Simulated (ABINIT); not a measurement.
# CsCdF3 (Pm-3m): a self-consistent loop beyond G0W0, cycle by cycle, part 2 of 3

Wanted: G0W0 and self-consistent gaps of CsCdF3 (Pm-3m), with the cost of the cycles.

ABINIT 10.8.3; LDA and many-body steps on it, plane waves. Known limits of the many-body steps: not at the basis limit; d shell near the gap, gap tends to lie low; no spin-orbit coupling; coarse k mesh.

So far. Step 5 (evGW0, cycle 1): Against G0W0 in ABINIT (2×2×2 mesh, 84 bands, screening to 106.1 eV, Godby-Needs plasmon pole), the gap moves by +0.609 eV. This first cycle still uses the starting levels; it takes the full correction, at all points of the mesh, and its linearised value is 6.334 eV. Step 6 (evGW0, cycle 2): Against the cycle before, the gap moves by −0.123 eV.

### 7. evGW0, cycle 3

Level of this step: evGW0 on LDA, plane waves, norm-conserving pseudopotentials (ABINIT).

run.abi reads:

```
acell 3*1.0 Angstrom
rprim 
  4.486810680000 0.000000000000 0.000000000000
  0.000000000000 4.486810680000 0.000000000000
  0.000000000000 0.000000000000 4.486810680000
ntypat 3
znucl 55 48 9
natom 5
typat 1 2 3 3 3
xred 
  0.000000000000 0.000000000000 0.000000000000
  0.500000000000 0.500000000000 0.500000000000
  0.000000000000 0.500000000000 0.500000000000
  0.500000000000 0.000000000000 0.500000000000
  0.500000000000 0.500000000000 0.000000000000
pp_dirpath "pseudos"
pseudos "Cs.upf, Cd.upf, F.upf"
ecut 47
ngkpt 2 2 2
nshiftk 1
shiftk 0 0 0
kptopt 1
chksymbreak 0
istwfk *1
occopt 1
irdwfk 1
optdriver 4
nband 84
gwcalctyp 10
ecutsigx 47
symsigma 1
nkptgw 4
kptgw 
  0.0000000000 0.0000000000 0.0000000000
  0.5000000000 0.0000000000 0.0000000000
  0.5000000000 0.5000000000 0.0000000000
  0.5000000000 0.5000000000 0.5000000000
bdgw 
  9 45
  9 45
  9 45
  9 45
ecuteps 3.9
irdscr 1
ppmodel 1
irdqps 1
indata_prefix "in"
outdata_prefix "out"
tmpdata_prefix "tmp"
```

On the command line:

```sh
$ OMP_NUM_THREADS=1 mpirun -n 8 abinit run.abi > log
```

What it wrote:

```text
.Version 10.8.3 of ABINIT. v10.8.2 released Aug 2026.

 Symmetries : space group Pm -3 m (#221); Bravais cP (primitive cubic)
[... echo of the input left out ...]
== DATASET  1 ==================================================================
-   mpi_nproc: 8, omp_nthreads: 1 (-1 if OMP is not activated)

--- !DatasetInfo
iteration_state: {dtset: 1, }
dimensions: {natom: 5, nkpt: 4, mband: 84, nsppol: 1, nspinor: 1, nspden: 1, mpw: 9448, }
cutoff_energies: {ecut:  47.0, pawecutdg:  -1.0, }
[...]
.  kptgw no:  2; Maximum DeltaE = (  -0.001  -0.006) for band index: 36
.  kptgw no:  3; Maximum DeltaE = (   0.003  -0.001) for band index: 36
.  kptgw no:  4; Maximum DeltaE = (   0.004  -0.000) for band index: 35

== END DATASET(S) ==============================================================
================================================================================

 -outvars: echo values of variables after computation  --------
           etotal      0.0000000000E+00
            nband          84
             nkpt           4
          spgroup         221
 [... the other variables as echoed above ...]

 Calculation completed.
```

Wall time 31 s (8 MPI ranks of Arm Neoverse V2, shared host); peak memory 5.2 GiB; 4.2 min of CPU time.

This step gave:

| Item | Value |
| --- | --- |
| quasiparticle gap on the mesh | 6.821 eV |
| gap of the density functional on the mesh | 3.083 eV |
| k of the valence top | 0.5, 0.5, 0 |
| k of the conduction bottom | 0, 0, 0 |
| least direct quasiparticle gap on the computed points | 8.191 eV |

Against the cycle before, the gap moves by +0.000 eV.

### 8. Screening, 2×2×2 mesh, 84 bands, screening to 106.1 eV

This step: RPA screening on LDA, plane waves, norm-conserving pseudopotentials.

Changes to run.abi since step 7:

```diff
@@ -26,22 +26,13 @@
 irdwfk 1
-optdriver 4
+optdriver 3
 nband 84
+ecuteps 3.9
+inclvkb 2
+awtr 1
+symchi 1
 gwcalctyp 10
-ecutsigx 47
-symsigma 1
-nkptgw 4
-kptgw 
-  0.0000000000 0.0000000000 0.0000000000
-  0.5000000000 0.0000000000 0.0000000000
-  0.5000000000 0.5000000000 0.0000000000
-  0.5000000000 0.5000000000 0.5000000000
-bdgw 
-  9 45
-  9 45
-  9 45
-  9 45
-ecuteps 3.9
-irdscr 1
-ppmodel 1
-irdqps 1
+mbpt_sciss 3.966 eV
+nqptdm 1
+qptdm 
+  0 0 0
 indata_prefix "in"
```

What it wrote:

```text
.Version 10.8.3 of ABINIT. v10.8.2 released Aug 2026.

 Symmetries : space group Pm -3 m (#221); Bravais cP (primitive cubic)
[... echo of the input left out ...]
== DATASET  1 ==================================================================
-   mpi_nproc: 8, omp_nthreads: 1 (-1 if OMP is not activated)

--- !DatasetInfo
iteration_state: {dtset: 1, }
dimensions: {natom: 5, nkpt: 4, mband: 84, nsppol: 1, nspinor: 1, nspden: 1, mpw: 9448, }
cutoff_energies: {ecut:  47.0, pawecutdg:  -1.0, }
electrons: {nelect:   5.00000000E+01, charge:   0.00000000E+00, occopt:   1.00000000E+00, tsmear:   1.00000000E-02, }

 SCREENING: Calculation of the susceptibility and dielectric matrices

 Based on a program developped by R.W. Godby, V. Olevano, G. Onida, and L. Reining.
 Incorporated in ABINIT by V. Olevano, G.-M. Rignanese, and M. Torrent.
.Using double precision arithmetic ; gwpc =  8

[... cell and pseudopotentials left out ...]
--------------------------------------------------------------------------------

 ==== K-mesh for the wavefunctions ====
 Number of points in the irreducible wedge :     4
[... list of points left out ...]
 Together with 48 symmetry operations and time-reversal symmetry
 yields     8 points in the full Brillouin Zone.

 ==== Q-mesh for the screening function ====
 Number of points in the irreducible wedge :     4
[... list of points left out ...]
 Together with 48 symmetry operations and time-reversal symmetry
 yields     8 points in the full Brillouin Zone.

 setmesh: FFT mesh size selected  =    36x   36x   36
          total number of points  =        46656

 vcoul_init : cutoff-mode = AUXILIARY_FUNCTION
 q-points for optical limit:   1
     1)      0.000010    0.000020    0.000030

 Dielectric matrix will be calculated only for some
 selected q points provided by the user through the input variables
 nqptdm and qptdm

- screening: taking advantage of time-reversal symmetry
- Maximum band index for partially occupied states nbvw = 25
- Remaining bands to be divided among processors   nbcw = 59
- Number of bands treated by each node ~7

 rdqps: reading QP wavefunctions of the previous step
        looking for file in_QPS
 file not found, 1st iteration initialized with KS eigenelements

 screening : performing a first self-consistency
 update of the energies in W by a scissor operator
 applying a scissor operator of [eV] :   3.966

 Number of electrons calculated from density =   50.0000; Expected =   50.0000
 average of density, n =  0.082028
 r_s =    1.4277
 omega_plasma =   27.6271 [eV]

 calculating chi0 at frequencies [eV] :
  1    0.000000E+00    0.000000E+00
  2    0.000000E+00    2.762712E+01

--------------------------------------------------------------------------------
  q-point number  1        q = ( 0.000000, 0.000000, 0.000000) [r.l.u.]
--------------------------------------------------------------------------------
[... chi0 elements left out ...]
 For q-point:  0.000010 0.000020 0.000030
  dielectric constant =   2.2478
  dielectric constant without local fields =   2.3990

  Average fulfillment of the sum rule on Im[epsilon] for q-point    1 :     39.26  [%]
[... wings left out ...]
== END DATASET(S) ==============================================================
================================================================================

 -outvars: echo values of variables after computation  --------
           etotal      0.0000000000E+00
            nband          84
             nkpt           4
          spgroup         221
 [... the other variables as echoed above ...]

 Calculation completed.
```

It took 8.7 s on 8 MPI ranks; peak memory 2.2 GiB.

Numbers from this step:

```yaml
eps_infinity_with_local_fields_on_this_mesh_along_the_program_s_q_direction: 2.248
the_same_without_local_fields: 2.399
plasma_frequency: 27.63 eV
plane_waves_in_the_screening_matrix: 251
```

This screening uses the functional's bands under a rigid shift, the mean opening of the cycle before.

### 9. Screening, 2×2×2 mesh, 84 bands, screening to 106.1 eV

This step: RPA screening on LDA from quasiparticle energies, plane waves, norm-conserving pseudopotentials.

Changes to run.abi since step 8:

```diff
@@ -32,7 +32,9 @@
 symchi 1
+irdqps 1
 gwcalctyp 10
-mbpt_sciss 3.966 eV
-nqptdm 1
+nqptdm 3
 qptdm 
-  0 0 0
+  0.5000000000 0.0000000000 0.0000000000
+  0.5000000000 0.5000000000 0.0000000000
+  0.5000000000 0.5000000000 0.5000000000
 indata_prefix "in"
```

mrgscr.stdin reads:

```
2
merged
q0_SCR
out_SCR
1
```

On the command line:

```sh
$ OMP_NUM_THREADS=1 mpirun -n 8 abinit run.abi > log; mrgscr < mrgscr.stdin
```

What it wrote:

```text
.Version 10.8.3 of ABINIT. v10.8.2 released Aug 2026.

 Symmetries : space group Pm -3 m (#221); Bravais cP (primitive cubic)
[... echo of the input left out ...]
== DATASET  1 ==================================================================
-   mpi_nproc: 8, omp_nthreads: 1 (-1 if OMP is not activated)

--- !DatasetInfo
iteration_state: {dtset: 1, }
dimensions: {natom: 5, nkpt: 4, mband: 84, nsppol: 1, nspinor: 1, nspden: 1, mpw: 9448, }
cutoff_energies: {ecut:  47.0, pawecutdg:  -1.0, }
[...]
q-point number  1        q = ( 0.500000, 0.000000, 0.000000) [r.l.u.]
--------------------------------------------------------------------------------
[... chi0 elements left out ...]
  Average fulfillment of the sum rule on Im[epsilon] for q-point    2 :     48.60  [%]

--------------------------------------------------------------------------------
  q-point number  2        q = ( 0.500000, 0.500000, 0.000000) [r.l.u.]
--------------------------------------------------------------------------------
[... chi0 elements left out ...]
  Average fulfillment of the sum rule on Im[epsilon] for q-point    3 :     45.66  [%]

 [... 1 further q-points ...]
```

It took 5.2 s on 8 MPI ranks; peak memory 1.1 GiB; 41 s of CPU time.

This step gave:

```yaml
plasma_frequency: 27.63 eV
plane_waves_in_the_screening_matrix: 251
```

This screening reads the quasiparticle levels of the cycle before.

### 10. evGW, cycle 1

This step: evGW on LDA, plane waves, norm-conserving pseudopotentials.

Changes to run.abi since step 9:

```diff
@@ -26,12 +26,10 @@
 irdwfk 1
-optdriver 3
+optdriver 4
 nband 84
-ecuteps 3.9
-inclvkb 2
-awtr 1
-symchi 1
-irdqps 1
 gwcalctyp 10
-nqptdm 3
-qptdm 
+ecutsigx 47
+symsigma 1
+nkptgw 4
+kptgw 
+  0.0000000000 0.0000000000 0.0000000000
   0.5000000000 0.0000000000 0.0000000000
@@ -39,2 +37,11 @@
   0.5000000000 0.5000000000 0.5000000000
+bdgw 
+  9 45
+  9 45
+  9 45
+  9 45
+ecuteps 3.9
+irdscr 1
+ppmodel 1
+irdqps 1
 indata_prefix "in"
```

On the command line:

```sh
$ OMP_NUM_THREADS=1 mpirun -n 8 abinit run.abi > log
```

What it wrote:

```text
.Version 10.8.3 of ABINIT. v10.8.2 released Aug 2026.

 Symmetries : space group Pm -3 m (#221); Bravais cP (primitive cubic)
[... echo of the input left out ...]
== DATASET  1 ==================================================================
-   mpi_nproc: 8, omp_nthreads: 1 (-1 if OMP is not activated)

--- !DatasetInfo
iteration_state: {dtset: 1, }
dimensions: {natom: 5, nkpt: 4, mband: 84, nsppol: 1, nspinor: 1, nspden: 1, mpw: 9448, }
cutoff_energies: {ecut:  47.0, pawecutdg:  -1.0, }
[...]
.  kptgw no:  2; Maximum DeltaE = (   0.415  -0.000) for band index: 36
.  kptgw no:  3; Maximum DeltaE = (   0.471  -0.001) for band index:  2
.  kptgw no:  4; Maximum DeltaE = (   0.305   0.004) for band index:  1

== END DATASET(S) ==============================================================
================================================================================

 -outvars: echo values of variables after computation  --------
           etotal      0.0000000000E+00
            nband          84
             nkpt           4
          spgroup         221
 [... the other variables as echoed above ...]

 Calculation completed.
```

The job ended after 32 s (8 MPI ranks; peak memory 5.2 GiB; 4.2 min of CPU time).

Numbers from this step:

- quasiparticle gap on the mesh: 7.645 eV
- gap of the density functional on the mesh: 3.083 eV
- k of the valence top: 0.5, 0.5, 0
- k of the conduction bottom: 0, 0, 0
- least direct quasiparticle gap on the computed points: 9.105 eV

Against G0W0 in ABINIT (2×2×2 mesh, 84 bands, screening to 106.1 eV, Godby-Needs plasmon pole), the gap moves by +1.310 eV.

### 11. Screening, 2×2×2 mesh, 84 bands, screening to 106.1 eV

This step: RPA screening on LDA, plane waves, norm-conserving pseudopotentials.

Changes to run.abi since step 10:

```diff
@@ -26,22 +26,13 @@
 irdwfk 1
-optdriver 4
+optdriver 3
 nband 84
+ecuteps 3.9
+inclvkb 2
+awtr 1
+symchi 1
 gwcalctyp 10
-ecutsigx 47
-symsigma 1
-nkptgw 4
-kptgw 
-  0.0000000000 0.0000000000 0.0000000000
-  0.5000000000 0.0000000000 0.0000000000
-  0.5000000000 0.5000000000 0.0000000000
-  0.5000000000 0.5000000000 0.5000000000
-bdgw 
-  9 45
-  9 45
-  9 45
-  9 45
-ecuteps 3.9
-irdscr 1
-ppmodel 1
-irdqps 1
+mbpt_sciss 4.860 eV
+nqptdm 1
+qptdm 
+  0 0 0
 indata_prefix "in"
```

What it wrote:

```text
.Version 10.8.3 of ABINIT. v10.8.2 released Aug 2026.

 Symmetries : space group Pm -3 m (#221); Bravais cP (primitive cubic)
[... echo of the input left out ...]
== DATASET  1 ==================================================================
-   mpi_nproc: 8, omp_nthreads: 1 (-1 if OMP is not activated)

--- !DatasetInfo
iteration_state: {dtset: 1, }
dimensions: {natom: 5, nkpt: 4, mband: 84, nsppol: 1, nspinor: 1, nspden: 1, mpw: 9448, }
cutoff_energies: {ecut:  47.0, pawecutdg:  -1.0, }
[...]
[... chi0 elements left out ...]
 For q-point:  0.000010 0.000020 0.000030
  dielectric constant =   2.1822
  dielectric constant without local fields =   2.3226

  Average fulfillment of the sum rule on Im[epsilon] for q-point    1 :     40.47  [%]
[... wings left out ...]
== END DATASET(S) ==============================================================
================================================================================

 -outvars: echo values of variables after computation  --------
           etotal      0.0000000000E+00
            nband          84
             nkpt           4
          spgroup         221
 [... the other variables as echoed above ...]

 Calculation completed.
```

It took 9.6 s on 8 MPI ranks; peak memory 2.1 GiB.

This step gave:

| Item | Value |
| --- | --- |
| ε∞ with local fields, on this mesh, along the program's q direction | 2.182 |
| the same without local fields | 2.323 |
| plasma frequency | 27.63 eV |
| plane waves in the screening matrix | 251 |

This screening uses the functional's bands under a rigid shift, the mean opening of the cycle before.

### 12. Screening, 2×2×2 mesh, 84 bands, screening to 106.1 eV

This step: RPA screening on LDA from quasiparticle energies, plane waves, norm-conserving pseudopotentials.

Changes to run.abi since step 11:

```diff
@@ -32,7 +32,9 @@
 symchi 1
+irdqps 1
 gwcalctyp 10
-mbpt_sciss 4.860 eV
-nqptdm 1
+nqptdm 3
 qptdm 
-  0 0 0
+  0.5000000000 0.0000000000 0.0000000000
+  0.5000000000 0.5000000000 0.0000000000
+  0.5000000000 0.5000000000 0.5000000000
 indata_prefix "in"
```

mrgscr.stdin is that of step 9.

On the command line:

```sh
$ OMP_NUM_THREADS=1 mpirun -n 8 abinit run.abi > log; mrgscr < mrgscr.stdin
```

What it wrote:

```text
.Version 10.8.3 of ABINIT. v10.8.2 released Aug 2026.

 Symmetries : space group Pm -3 m (#221); Bravais cP (primitive cubic)
[... echo of the input left out ...]
== DATASET  1 ==================================================================
-   mpi_nproc: 8, omp_nthreads: 1 (-1 if OMP is not activated)

--- !DatasetInfo
iteration_state: {dtset: 1, }
dimensions: {natom: 5, nkpt: 4, mband: 84, nsppol: 1, nspinor: 1, nspden: 1, mpw: 9448, }
cutoff_energies: {ecut:  47.0, pawecutdg:  -1.0, }
[...]
q-point number  1        q = ( 0.500000, 0.000000, 0.000000) [r.l.u.]
--------------------------------------------------------------------------------
[... chi0 elements left out ...]
  Average fulfillment of the sum rule on Im[epsilon] for q-point    2 :     50.06  [%]

--------------------------------------------------------------------------------
  q-point number  2        q = ( 0.500000, 0.500000, 0.000000) [r.l.u.]
--------------------------------------------------------------------------------
[... chi0 elements left out ...]
  Average fulfillment of the sum rule on Im[epsilon] for q-point    3 :     46.95  [%]

 [... 1 further q-points ...]
```

It took 5.3 s on 8 MPI ranks; peak memory 1.1 GiB.

This step gave:

```yaml
plasma_frequency: 27.63 eV
plane_waves_in_the_screening_matrix: 251
```

This screening reads the quasiparticle levels of the cycle before.

### 13. evGW, cycle 2

This step: evGW on LDA, plane waves, norm-conserving pseudopotentials.

Changes to run.abi since step 12:

```diff
@@ -26,12 +26,10 @@
 irdwfk 1
-optdriver 3
+optdriver 4
 nband 84
-ecuteps 3.9
-inclvkb 2
-awtr 1
-symchi 1
-irdqps 1
 gwcalctyp 10
-nqptdm 3
-qptdm 
+ecutsigx 47
+symsigma 1
+nkptgw 4
+kptgw 
+  0.0000000000 0.0000000000 0.0000000000
   0.5000000000 0.0000000000 0.0000000000
@@ -39,2 +37,11 @@
   0.5000000000 0.5000000000 0.5000000000
+bdgw 
+  9 45
+  9 45
+  9 45
+  9 45
+ecuteps 3.9
+irdscr 1
+ppmodel 1
+irdqps 1
 indata_prefix "in"
```

On the command line:

```sh
$ OMP_NUM_THREADS=1 mpirun -n 8 abinit run.abi > log
```

What it wrote:

```text
.Version 10.8.3 of ABINIT. v10.8.2 released Aug 2026.

 Symmetries : space group Pm -3 m (#221); Bravais cP (primitive cubic)
[... echo of the input left out ...]
== DATASET  1 ==================================================================
-   mpi_nproc: 8, omp_nthreads: 1 (-1 if OMP is not activated)

--- !DatasetInfo
iteration_state: {dtset: 1, }
dimensions: {natom: 5, nkpt: 4, mband: 84, nsppol: 1, nspinor: 1, nspden: 1, mpw: 9448, }
cutoff_energies: {ecut:  47.0, pawecutdg:  -1.0, }
[...]
.  kptgw no:  2; Maximum DeltaE = (   0.071   0.005) for band index:  1
.  kptgw no:  3; Maximum DeltaE = (   0.048  -0.005) for band index:  1
.  kptgw no:  4; Maximum DeltaE = (   0.050  -0.000) for band index: 34

== END DATASET(S) ==============================================================
================================================================================

 -outvars: echo values of variables after computation  --------
           etotal      0.0000000000E+00
            nband          84
             nkpt           4
          spgroup         221
 [... the other variables as echoed above ...]

 Calculation completed.
```

Wall time 32 s (8 MPI ranks); peak memory 5.2 GiB; 4.2 min of CPU time.

This step gave:

```yaml
quasiparticle_gap_on_the_mesh: 7.78 eV
gap_of_the_density_functional_on_the_mesh: 3.083 eV
k_of_the_valence_top: 0.5, 0.5, 0
k_of_the_conduction_bottom: 0, 0, 0
least_direct_quasiparticle_gap_on_the_computed_points: 9.251 eV
```

Against the cycle before, the gap moves by +0.135 eV.

### 14. Screening, 2×2×2 mesh, 84 bands, screening to 106.1 eV

This step: RPA screening on LDA, plane waves, norm-conserving pseudopotentials.

Changes to run.abi since step 13:

```diff
@@ -26,22 +26,13 @@
 irdwfk 1
-optdriver 4
+optdriver 3
 nband 84
+ecuteps 3.9
+inclvkb 2
+awtr 1
+symchi 1
 gwcalctyp 10
-ecutsigx 47
-symsigma 1
-nkptgw 4
-kptgw 
-  0.0000000000 0.0000000000 0.0000000000
-  0.5000000000 0.0000000000 0.0000000000
-  0.5000000000 0.5000000000 0.0000000000
-  0.5000000000 0.5000000000 0.5000000000
-bdgw 
-  9 45
-  9 45
-  9 45
-  9 45
-ecuteps 3.9
-irdscr 1
-ppmodel 1
-irdqps 1
+mbpt_sciss 4.998 eV
+nqptdm 1
+qptdm 
+  0 0 0
 indata_prefix "in"
```

What it wrote:

```text
.Version 10.8.3 of ABINIT. v10.8.2 released Aug 2026.

 Symmetries : space group Pm -3 m (#221); Bravais cP (primitive cubic)
[... echo of the input left out ...]
== DATASET  1 ==================================================================
-   mpi_nproc: 8, omp_nthreads: 1 (-1 if OMP is not activated)

--- !DatasetInfo
iteration_state: {dtset: 1, }
dimensions: {natom: 5, nkpt: 4, mband: 84, nsppol: 1, nspinor: 1, nspden: 1, mpw: 9448, }
cutoff_energies: {ecut:  47.0, pawecutdg:  -1.0, }
[...]
[... chi0 elements left out ...]
 For q-point:  0.000010 0.000020 0.000030
  dielectric constant =   2.1727
  dielectric constant without local fields =   2.3116

  Average fulfillment of the sum rule on Im[epsilon] for q-point    1 :     40.66  [%]
[... wings left out ...]
== END DATASET(S) ==============================================================
================================================================================

 -outvars: echo values of variables after computation  --------
           etotal      0.0000000000E+00
            nband          84
             nkpt           4
          spgroup         221
 [... the other variables as echoed above ...]

 Calculation completed.
```

Elapsed: 8.4 s, on 8 MPI ranks; peak memory 2.2 GiB; 66 s of CPU time.

Numbers from this step:

```yaml
eps_infinity_with_local_fields_on_this_mesh_along_the_program_s_q_direction: 2.173
the_same_without_local_fields: 2.312
plasma_frequency: 27.63 eV
plane_waves_in_the_screening_matrix: 251
```

This screening uses the functional's bands under a rigid shift, the mean opening of the cycle before.

(Continued in part 3 of 3.)

[Paths, hosts, dates, memory and timing lines, banners, echoed tables and standing remarks are left out of the program output.]

[Logs are printed without paths, hosts, clocks, repeated set-up lines and the standing remarks that a program may print on its own settings, such as how far it seeks lower states.]

[Runs of the session that timed out or met a known fault of the program may be left out.]

[Hosts, paths, dates, database ids (printed as entryN), source tags and the programs' standing remarks are cut or masked in the printed files.]

[G0W0 gaps are taken among the corrected bands and points alone; a level outside them can change the order at an edge.]

[Where the unnamed code stands beside ABINIT at settings called matched, ABINIT's density can come from a denser mesh and the files from another edition; pairs whose starting gaps differed by over 0.03 eV were left out, so agreement reads better than it is.]
